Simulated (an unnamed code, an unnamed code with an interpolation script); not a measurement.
# Sr2H6Ru (Fm-3m): what limits a Wannier interpolation of GW, part 2 of 2

How do the Wannier model and the GW settings move the interpolated bands of Sr2H6Ru (Fm-3m)?

unnamed code; maximally localised Wannier functions, LDA, plane waves, PAW; PAW set soft_1. Known limits of the many-body steps: not at the basis limit; no spin polarisation; d states lean on the start; no spin-orbit coupling; coarse k mesh.

So far. Step 3 (Wannier model on 4×4×4): Near the gap the model misses directly solved bands by 27.7 meV r.m.s. and by 242 meV at most in the window tested. This tests the starting bands, not the corrections carried with them. Step 5 (G0W0: 4×4×4 mesh, 457 empty bands, screening to 150 eV …): The G0W0 gap on the mesh is 3.420 eV.

**6. G0W0: 2×2×2 mesh, 457 empty bands, screening to 150 eV, PAW set soft_1 files**

Level of this step: G0W0 on LDA, plane waves, PAW; PAW set soft_1 (unnamed code).

The input, input.yaml:

```yaml
crystal:
  lattice:
    - [0.0, 3.8, 3.8]
    - [3.8, 0.0, 3.8]
    - [3.8, 3.8, 0.0]
  atoms:
    - { symbol: Sr, position: [0.25, 0.25, 0.25] }
    - { symbol: Sr, position: [0.75, 0.75, 0.75] }
    - { symbol: H, position: [0.777, 0.223, 0.223] }
    - { symbol: H, position: [0.223, 0.777, 0.223] }
    - { symbol: H, position: [0.223, 0.777, 0.777] }
    - { symbol: H, position: [0.777, 0.223, 0.777] }
    - { symbol: H, position: [0.223, 0.223, 0.777] }
    - { symbol: H, position: [0.777, 0.777, 0.223] }
    - { symbol: Ru, position: [0.0, 0.0, 0.0] }
kpoints:
  mp_grid: { grid: [2, 2, 2] }
hamiltonian:
  xc: lda
  pseudopotentials: { kind: paw, paw: { folder: soft_1 }, xc_functional: pbe }
scf:
  occupations: { method: fixed }
gw:
  n_empty_bands: 457
  ecut_chi: 150.0
  qp_bands: [v9, c1]
  screening: { model: contour_deformation }
```

Run with:

```console
dft run input.yaml --threads 8 --pin off --max-ram 18432MiB --backend cpu --events-out ev --progress --plain --runs-dir out
```

Numbers of over 12 decimals in the logs are rounded to 6 here.

The log of the run:

```text
[...]
Crystal: 9 atoms, lattice volume = 109.744 Å³
Basis set: ecut = 420 eV, 2109 PW (Γ)
Bands: 30, of which v1, the nominal top of the filled ones, is band 21 counted from 1 (20 counted from 0)
Symmetry: 48 space group operations
[...]
k-points: 3 of 8
[...]
0    21      6.3399   -25.3515     3.3424   -21.6213  0.7317     5.9492     5.9522  root
[...]
2    19      5.7299   -22.1980     3.0029   -18.7561  0.7342     5.2868     5.2910  root
     2    20      6.2795   -25.0354     3.3100   -21.3522  0.7310     5.9035     5.9063  root
     2    21      6.2795   -25.0354     3.3100   -21.3522  0.7310     5.9035     5.9063  root
     2    22      8.4477   -10.6925    -4.1220   -15.7079  0.7869     9.3520     9.3412  root
[key lines of the parts left out:]
SCF converged after 11 iterations
Free energy (F): -12746.454277 eV
Fermi energy:    6.339924 eV
```

Run time: 4.9 s. Hardware: 8 threads of AMD EPYC 9B45 (Zen 5), shared host; peak memory 1.4 GiB; 28 s of CPU time.

The G0W0 gap on the mesh is 3.389 eV.

**7. G0W0: 4×4×4 mesh, 212 empty bands, screening to 90 eV, PAW set soft_1 files**

Edit input.yaml of step 6 so:

```diff
@@ -16,3 +16,3 @@
 kpoints:
-  mp_grid: { grid: [2, 2, 2] }
+  mp_grid: { grid: [4, 4, 4] }
 hamiltonian:
@@ -23,4 +23,4 @@
 gw:
-  n_empty_bands: 457
-  ecut_chi: 150.0
+  n_empty_bands: 212
+  ecut_chi: 90
   qp_bands: [v9, c1]
```

The log of the run:

```text
[...]
Crystal: 9 atoms, lattice volume = 109.744 Å³
Basis set: ecut = 420 eV, 2109 PW (Γ)
Bands: 30, of which v1, the nominal top of the filled ones, is band 21 counted from 1 (20 counted from 0)
Symmetry: 48 space group operations
[...]
k-points: 8 of 64
[...]
0    20      6.3669   -25.2694     3.4499   -21.5864  0.7406     6.1328     6.1338  root
[...]
7    19      6.1872   -23.8521     3.2659   -20.3022  0.7428     5.9018     5.9032  root
     7    20      6.1872   -23.8521     3.2659   -20.3022  0.7428     5.9018     5.9032  root
     7    21      6.3168   -25.0173     3.4117   -21.3877  0.7396     6.0981     6.0989  root
     7    22      8.8417   -10.1486    -3.8041   -14.9633  0.7983     9.8647     9.8523  root
[key lines of the parts left out:]
SCF converged after 11 iterations
Free energy (F): -12746.559817 eV
Fermi energy:    6.366921 eV
```

It took 8.3 s on 8 threads; peak memory 1.2 GiB; 52 s of CPU time.

The G0W0 gap on the mesh is 3.369 eV.

**8. G0W0: 4×4×4 mesh, 457 empty bands, screening to 150 eV, plasmon pole, PAW set soft_1 files**

Edit input.yaml of step 7 so:

```diff
@@ -23,5 +23,5 @@
 gw:
-  n_empty_bands: 212
-  ecut_chi: 90
+  n_empty_bands: 457
+  ecut_chi: 150.0
   qp_bands: [v9, c1]
-  screening: { model: contour_deformation }
+  screening: { model: godby_needs }
```

The log of the run:

```text
[...]
Crystal: 9 atoms, lattice volume = 109.744 Å³
Basis set: ecut = 420 eV, 2109 PW (Γ)
Bands: 30, of which v1, the nominal top of the filled ones, is band 21 counted from 1 (20 counted from 0)
Symmetry: 48 space group operations
[...]
k-points: 8 of 64
[...]
0    21      6.3669   -25.2694     3.3344   -21.5864  0.7676     6.0172     6.0183  root
[...]
7    19      6.1872   -23.8521     3.1432   -20.3022  0.7699     5.7790     5.7805  root
     7    20      6.1872   -23.8521     3.1432   -20.3022  0.7699     5.7790     5.7805  root
     7    21      6.3168   -25.0173     3.2972   -21.3877  0.7671     5.9833     5.9843  root
     7    22      8.8417   -10.1486    -3.8861   -14.9633  0.8129     9.7756     9.7703  root
[key lines of the parts left out:]
SCF converged after 11 iterations
Free energy (F): -12746.559817 eV
Fermi energy:    6.366921 eV
```

Wall time 67 s (8 threads); peak memory 2.9 GiB; 8.3 min of CPU time.

The G0W0 gap on the mesh is 3.407 eV.

**9. Interpolated results**

Times are wall times on 8 threads of AMD EPYC 9B45 (Zen 5), shared host, good to a factor of about two.

| GW mesh | empty bands | cutoff (eV) | frequency | gap on mesh (eV) | gap over zone (eV) | direct gap (eV) | valence width (eV) | GW time |
| --- | --- | --- | --- | --- | --- | --- | --- | --- |
| 4×4×4 | 457 | 150 | contour deformation | 3.420 | 3.420 | 3.462 | 6.540 | 36 s |
| 2×2×2 | 457 | 150 | contour deformation | 3.389 | 3.376 | 3.422 | 6.605 | 4.9 s |
| 4×4×4 | 212 | 90 | contour deformation | 3.369 | 3.369 | 3.414 | 6.577 | 8.3 s |
| 4×4×4 | 457 | 150 | plasmon pole | 3.407 | 3.407 | 3.452 | 6.811 | 67 s |

**10. Results**

```json
{"4×4×4 mesh, 457 empty bands, screening to 150 eV, PAW set soft_1 files": "3.42 eV", "2×2×2 mesh, 457 empty bands, screening to 150 eV, PAW set soft_1 files": "3.38 eV", "4×4×4 mesh, 212 empty bands, screening to 90 eV, PAW set soft_1 files": "3.37 eV", "4×4×4 mesh, 457 empty bands, screening to 150 eV, plasmon pole, PAW set soft_1 files": "3.41 eV"}
```

In words: The largest change, −0.05 eV in the gap over the zone, comes with 4×4×4 mesh, 212 empty bands, screening to 90 eV, PAW set soft_1 files. The first run is a reference, not a converged one, and where a row moves several settings no single cause can be named. Rows on another GW mesh add that mesh's corrections to the bands of the one model. Coarser Wannier mesh (4×4×4): the miss near the gap goes from 4 (the model on 8×8×8) to 28 meV and the total spread from 25.6 to 22.4 Å². With 2×2×2 mesh, 457 empty bands, screening to 150 eV, PAW set soft_1 files the gap over the zone moves by −0.04 eV and that on the mesh by −0.03 eV. With 4×4×4 mesh, 212 empty bands, screening to 90 eV, PAW set soft_1 files the gap over the zone moves by −0.05 eV and that on the mesh by −0.05 eV. With 4×4×4 mesh, 457 empty bands, screening to 150 eV, plasmon pole, PAW set soft_1 files the gap over the zone moves by −0.01 eV and that on the mesh by −0.01 eV. Gaps over the zone and on the mesh differ where an edge lies off the mesh, or where a GW run starts from another density: the starting gap over the zone is 2.094 eV, on the GW meshes it is 2.094 eV and 2.108 eV. The runs have no spin polarisation. For a closed low-spin shell that is the natural state; where a d or f shell is open it is a constraint, and the gap is then not the crystal's own. With d states at the gap, one-shot GW leans hard on its start. The many-body steps are scalar-relativistic: spin-orbit coupling is not in them.

[Paths, hosts, dates, memory and timing lines, banners, echoed tables and standing remarks are left out of the program output.]

[Logs are printed without paths, hosts, clocks, repeated set-up lines and the standing remarks that a program may print on its own settings, such as how far it seeks lower states.]

[Runs of the session that timed out or met a known fault of the program may be left out.]

[Hosts, paths, dates, database ids (printed as entryN), source tags and the programs' standing remarks are cut or masked in the printed files.]
